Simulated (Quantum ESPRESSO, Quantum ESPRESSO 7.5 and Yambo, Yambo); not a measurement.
## Beyond one shot: AgBr (Bromargyrite)

How far does self-consistency move the gap of AgBr (Bromargyrite)?

Calculated with Quantum ESPRESSO 7.5 and Yambo 5.3.0; PBE and many-body steps on it, plane waves.

This is a report of a sequence of runs, with most program output left out.

**1. Starting point**

It takes space group Fm-3m (No. 225, cubic). The conventional cell has a = 5.775 Å, b = 5.775 Å, c = 5.775 Å, α = 90.00°, β = 90.00°, γ = 90.00°. Nearest to Ag lie 6 Br at 2.89 Å. Nearest to Br lie 6 Ag at 2.89 Å. Farther neighbours and most contacts between anions are not listed.

Coordinates:

```cif
data_structure
_symmetry_space_group_name_H-M 'P 1'
_symmetry_Int_Tables_number 1
_cell_length_a 4.0832
_cell_length_b 4.0832
_cell_length_c 4.0832
_cell_angle_alpha 60.000
_cell_angle_beta 60.000
_cell_angle_gamma 60.000
_cell_volume 48.14
loop_
_atom_site_label
_atom_site_type_symbol
_atom_site_fract_x
_atom_site_fract_y
_atom_site_fract_z
_atom_site_occupancy
Ag1 Ag 0.00000 0.00000 0.00000 1
Br2 Br 0.50000 0.50000 0.50000 1
```

The cell and positions come from the Crystallography Open Database and are kept as given unless a step says otherwise.

**2. Empty states on the mesh, 4×4×4 mesh, 127 bands**

This step: Quantum ESPRESSO 7.5; DFT, PBE, plane waves, norm-conserving pseudopotentials.

The sums over transitions need many empty states on a uniform mesh; this step solves for them.

Contents of pw.in:

```
&control
  calculation = 'nscf'
  prefix = 'x'
  outdir = 'o'
  pseudo_dir = 'pseudo'
/
&system
  ibrav = 0
  nat = 2
  ntyp = 2
  ecutwfc = 76.0
  nbnd = 127
  force_symmorphic = .true.
/
&electrons
  conv_thr = 1e-9
  electron_maxstep = 80
  diago_full_acc = .true.
  diago_thr_init = 5e-6
/
ATOMIC_SPECIES
  Ag 107.87 Ag.upf
  Br 79.904 Br.upf
CELL_PARAMETERS angstrom
  0.0000000000 2.8872500000 2.8872500000
  2.8872500000 -0.0000000000 2.8872500000
  2.8872500000 2.8872500000 0.0000000000
ATOMIC_POSITIONS crystal
  Ag 0.0000000000 0.0000000000 0.0000000000
  Br 0.5000000000 0.5000000000 0.5000000000
K_POINTS automatic
  4 4 4 0 0 0
```

Run with:

```sh
$ OMP_NUM_THREADS=1 mpirun -n 4 pw.x -nk 4 -in pw.in > pw.out
```

The job ended after 11 s (4 MPI ranks of Intel Xeon Platinum 8259CL at 2.50GHz (Skylake/Cascade Lake), shared host; peak memory 0.39 GiB).

Numbers from this step:

```
gap                                                           : 0.6765 eV
k of the valence top                                          : 0, 0, -0.5
k of the conduction bottom                                    : 0, 0, 0
least direct gap                                              : 2.544 eV
k points computed                                             : 8
lowest point of the top converged band, above the valence top : 89.1805 eV
```

On this mesh the gap is 0.676 eV.

The density comes from a self-consistent run that is not shown.

**3. Conversion and set-up**

This step: Yambo 5.3.0; conversion and set-up on PBE, plane waves, norm-conserving pseudopotentials.

The states are converted to the many-body program's format and the q mesh is built.

Run with:

```sh
$ (cd o/x.save; p2y > p2y.log; mv SAVE ../..); yambo > setup.log
```

**4. G0W0**

G0W0 replaces the xc potential by the self-energy, built once from these orbitals. Only a window of levels is corrected, while the sums run over the empty bands that the input names.

This step: G0W0 on PBE, plane waves, norm-conserving pseudopotentials.

Contents of gw1.in:

```
HF_and_locXC
gw0
dyson
ppa
em1d
rim_cut
RandQpts= 1000000
RandGvec= 1 RL
EXXRLvcs= 76 Ry
VXCRLvcs= 304 Ry
Chimod= "HARTREE"
% BndsRnXp
 1 | 127 |
%
NGsBlkXp= 14.5 Ry
% LongDrXp
 1 | 1 | 1 |
%
% GbndRnge
 1 | 127 |
%
DysSolver= "n"
ExtendOut
PPAPntXp= 27.21138 eV
% QPkrange
 3 | 3 | 17 | 20 |
 1 | 1 | 17 | 20 |
%
```

Run with:

```sh
$ OMP_NUM_THREADS=1 mpirun -n 4 yambo -F gw1.in -J gw1 -C gw1 > gw1.log
```

This step gave:

| Item | Value |
| --- | --- |
| G0W0 gap on the points computed | 2.041 eV |
| starting gap on the mesh | 0.6765 eV |
| k of the valence top | 0, 0, -0.5 |
| k of the conduction bottom | 0, 0, 0 |
| least direct G0W0 gap on the computed points | 4.431 eV |
| Z at the valence top | 0.8021 |
| Z at the conduction bottom | 0.8283 |

The gap on the mesh goes from 0.68 eV to 2.04 eV, a correction of +1.36 eV.

**5. evGW0, cycle 1**

This step: evGW0 on PBE, plane waves, norm-conserving pseudopotentials.

gw3.in, as its differences from gw1.in of step 4:

```diff
@@ -25,4 +25,4 @@
 % QPkrange
- 3 | 3 | 17 | 20 |
- 1 | 1 | 17 | 20 |
+ 1 | 8 | 16 | 21 |
 %
+GfnQPdb= "E < ./gw2/ndb.QP"
```

Run with:

```sh
$ OMP_NUM_THREADS=1 mpirun -n 4 yambo -F gw3.in -J gw3,gw1_W -C gw3 > gw3.log
```

This step gave:

* quasiparticle gap on the mesh: 2.162 eV
* gap of the density functional on the mesh: 0.6765 eV
* k of the valence top: 0, 0, -0.5
* k of the conduction bottom: 0, 0, 0
* least direct quasiparticle gap on the computed points: 4.572 eV
* Z at the valence top: 0.8031
* Z at the conduction bottom: 0.8395

Against G0W0 in Yambo (4×4×4 mesh, 127 bands, screening to 197.3 eV, Godby-Needs plasmon pole), the gap moves by +0.122 eV.

The program's own table gives 2.381 eV, which is too large where the input levels are shifted: this version takes Σc at the unshifted level E₀, yet steps from the shifted one. The value above is the Newton step from E₀, E₀ + Z(Σc + Σx − Vxc), rebuilt from the printed columns.

**6. evGW0, cycle 2**

The corrected levels of the last cycle go back in.

gw4.in, as its differences from gw3.in of step 5:

```diff
@@ -27,2 +27,2 @@
 %
-GfnQPdb= "E < ./gw2/ndb.QP"
+GfnQPdb= "E < ./gw3_fix/ndb.QP"
```

Run with:

```sh
$ OMP_NUM_THREADS=1 mpirun -n 4 yambo -F gw4.in -J gw4,gw1_W -C gw4 > gw4.log
```

This step gave:

```yaml
quasiparticle_gap_on_the_mesh: 2.176 eV
gap_of_the_density_functional_on_the_mesh: 0.6765 eV
k_of_the_valence_top: 0, 0, -0.5
k_of_the_conduction_bottom: 0, 0, 0
least_direct_quasiparticle_gap_on_the_computed_points: 4.586 eV
```

Against the cycle before, the gap moves by +0.014 eV.

The program's own table gives 2.413 eV, which is too large where the input levels are shifted: this version takes Σc at the unshifted level E₀, yet steps from the shifted one. The value above is the Newton step from E₀, E₀ + Z(Σc + Σx − Vxc), rebuilt from the printed columns.

**7. evGW0, cycle 3**

gw5.in, as its differences from gw4.in of step 6:

```diff
@@ -27,2 +27,2 @@
 %
-GfnQPdb= "E < ./gw3_fix/ndb.QP"
+GfnQPdb= "E < ./gw4_fix/ndb.QP"
```

Run with:

```sh
$ OMP_NUM_THREADS=1 mpirun -n 4 yambo -F gw5.in -J gw5,gw1_W -C gw5 > gw5.log
```

Numbers from this step:

```yaml
quasiparticle_gap_on_the_mesh: 2.178 eV
gap_of_the_density_functional_on_the_mesh: 0.6765 eV
k_of_the_valence_top: 0, 0, -0.5
k_of_the_conduction_bottom: 0, 0, 0
least_direct_quasiparticle_gap_on_the_computed_points: 4.588 eV
```

Against the cycle before, the gap moves by +0.002 eV.

The program's own table gives 2.417 eV, which is too large where the input levels are shifted: this version takes Σc at the unshifted level E₀, yet steps from the shifted one. The value above is the Newton step from E₀, E₀ + Z(Σc + Σx − Vxc), rebuilt from the printed columns.

**8. evGW, cycle 1**

This step: evGW on PBE, plane waves, norm-conserving pseudopotentials.

gw6.in, as its differences from gw5.in of step 7:

```diff
@@ -27,2 +27,3 @@
 %
-GfnQPdb= "E < ./gw4_fix/ndb.QP"
+GfnQPdb= "E < ./gw2/ndb.QP"
+XfnQPdb= "E < ./gw2/ndb.QP"
```

Run with:

```sh
$ OMP_NUM_THREADS=1 mpirun -n 4 yambo -F gw6.in -J gw6 -C gw6 > gw6.log
```

Numbers from this step:

```
quasiparticle gap on the mesh                         : 2.403 eV
gap of the density functional on the mesh             : 0.6765 eV
k of the valence top                                  : 0, 0, -0.5
k of the conduction bottom                            : 0, 0, 0
least direct quasiparticle gap on the computed points : 4.814 eV
```

Against G0W0 in Yambo (4×4×4 mesh, 127 bands, screening to 197.3 eV, Godby-Needs plasmon pole), the gap moves by +0.362 eV.

The program's own table gives 2.604 eV, which is too large where the input levels are shifted: this version takes Σc at the unshifted level E₀, yet steps from the shifted one. The value above is the Newton step from E₀, E₀ + Z(Σc + Σx − Vxc), rebuilt from the printed columns.

**9. evGW, cycle 2**

gw7.in, as its differences from gw6.in of step 8:

```diff
@@ -27,3 +27,3 @@
 %
-GfnQPdb= "E < ./gw2/ndb.QP"
-XfnQPdb= "E < ./gw2/ndb.QP"
+GfnQPdb= "E < ./gw6_fix/ndb.QP"
+XfnQPdb= "E < ./gw6_fix/ndb.QP"
```

Run with:

```sh
$ OMP_NUM_THREADS=1 mpirun -n 4 yambo -F gw7.in -J gw7 -C gw7 > gw7.log
```

Numbers from this step:

- quasiparticle gap on the mesh: 2.522 eV
- gap of the density functional on the mesh: 0.6765 eV
- k of the valence top: 0, 0, -0.5
- k of the conduction bottom: 0, 0, 0
- least direct quasiparticle gap on the computed points: 4.932 eV

Against the cycle before, the gap moves by +0.119 eV.

The program's own table gives 2.766 eV, which is too large where the input levels are shifted: this version takes Σc at the unshifted level E₀, yet steps from the shifted one. The value above is the Newton step from E₀, E₀ + Z(Σc + Σx − Vxc), rebuilt from the printed columns.

**10. evGW, cycle 3**

gw8.in, as its differences from gw7.in of step 9:

```diff
@@ -27,3 +27,3 @@
 %
-GfnQPdb= "E < ./gw6_fix/ndb.QP"
-XfnQPdb= "E < ./gw6_fix/ndb.QP"
+GfnQPdb= "E < ./gw7_fix/ndb.QP"
+XfnQPdb= "E < ./gw7_fix/ndb.QP"
```

Run with:

```sh
$ OMP_NUM_THREADS=1 mpirun -n 4 yambo -F gw8.in -J gw8 -C gw8 > gw8.log
```

This step gave:

| Quantity | Value |
| --- | --- |
| quasiparticle gap on the mesh | 2.563 eV |
| gap of the density functional on the mesh | 0.6765 eV |
| k of the valence top | 0, 0, -0.5 |
| k of the conduction bottom | 0, 0, 0 |
| least direct quasiparticle gap on the computed points | 4.973 eV |

Against the cycle before, the gap moves by +0.042 eV.

The program's own table gives 2.820 eV, which is too large where the input levels are shifted: this version takes Σc at the unshifted level E₀, yet steps from the shifted one. The value above is the Newton step from E₀, E₀ + Z(Σc + Σx − Vxc), rebuilt from the printed columns.

**11. evGW, cycle 4**

gw9.in, as its differences from gw8.in of step 10:

```diff
@@ -27,3 +27,3 @@
 %
-GfnQPdb= "E < ./gw7_fix/ndb.QP"
-XfnQPdb= "E < ./gw7_fix/ndb.QP"
+GfnQPdb= "E < ./gw8_fix/ndb.QP"
+XfnQPdb= "E < ./gw8_fix/ndb.QP"
```

Run with:

```sh
$ OMP_NUM_THREADS=1 mpirun -n 4 yambo -F gw9.in -J gw9 -C gw9 > gw9.log
```

Numbers from this step:

| Item | Value |
| --- | --- |
| quasiparticle gap on the mesh | 2.578 eV |
| gap of the density functional on the mesh | 0.6765 eV |
| k of the valence top | 0, 0, -0.5 |
| k of the conduction bottom | 0, 0, 0 |
| least direct quasiparticle gap on the computed points | 4.988 eV |

Against the cycle before, the gap moves by +0.015 eV.

The program's own table gives 2.839 eV, which is too large where the input levels are shifted: this version takes Σc at the unshifted level E₀, yet steps from the shifted one. The value above is the Newton step from E₀, E₀ + Z(Σc + Σx − Vxc), rebuilt from the printed columns.

**12. The runs together**

```csv
run,mesh,bands,screening cutoff (eV),DFT gap (eV),gap on the mesh (eV),direct (eV)
G0W0,4×4×4,127,197.3,0.676,2.041,4.431
"evGW0, cycle 1",4×4×4,127,197.3,0.676,2.162,4.572
"evGW0, cycle 2",4×4×4,127,197.3,0.676,2.176,4.586
"evGW0, cycle 3",4×4×4,127,197.3,0.676,2.178,4.588
"evGW, cycle 1",4×4×4,127,197.3,0.676,2.403,4.814
"evGW, cycle 2",4×4×4,127,197.3,0.676,2.522,4.932
"evGW, cycle 3",4×4×4,127,197.3,0.676,2.563,4.973
"evGW, cycle 4",4×4×4,127,197.3,0.676,2.578,4.988
```

**13. Results**

```json
{
 "G0W0": "2.041 eV",
 "evGW0, cycle 1": "2.162 eV",
 "evGW0, cycle 2": "2.176 eV",
 "evGW0, cycle 3": "2.178 eV",
 "evGW, cycle 1": "2.403 eV",
 "evGW, cycle 2": "2.522 eV",
 "evGW, cycle 3": "2.563 eV",
 "evGW, cycle 4": "2.578 eV",
 "known limits": "not at the basis limit; d shell near the gap, gap tends to lie low; no spin-orbit coupling; coarse k mesh"
}
```

In words: evGW0 ends at 2.18 eV, +0.14 eV from G0W0, after 3 cycles; the last moved the gap by 0.002 eV. evGW ends at 2.58 eV, +0.54 eV from G0W0, after 4 cycles; the last moved the gap by 0.015 eV. Bands and cutoff are finite, so the gap is not at the basis limit. The miss can reach some tenths of an eV and take either sign; the mesh is an error of its own. The 4×4×4 mesh is coarse for this cell, which bears on the long-range parts of exchange and screening. A d shell, filled or nearly so, lies near the gap. One-shot GW converges very slowly in bands there, not always from below, and on a semilocal start the gap tends to come out low; starts rich in exact exchange can overshoot instead. The many-body steps are scalar-relativistic: spin-orbit coupling is not in them.

[Paths, hosts, dates, memory and timing lines, banners, echoed tables and standing remarks are left out of the program output.]

[Logs are printed without paths, hosts, clocks, repeated set-up lines and the standing remarks that a program may print on its own settings, such as how far it seeks lower states.]

[Runs of the session that timed out or met a known fault of the program may be left out.]

[Hosts, paths, dates, database ids (printed as entryN), source tags and the programs' standing remarks are cut or masked in the printed files.]
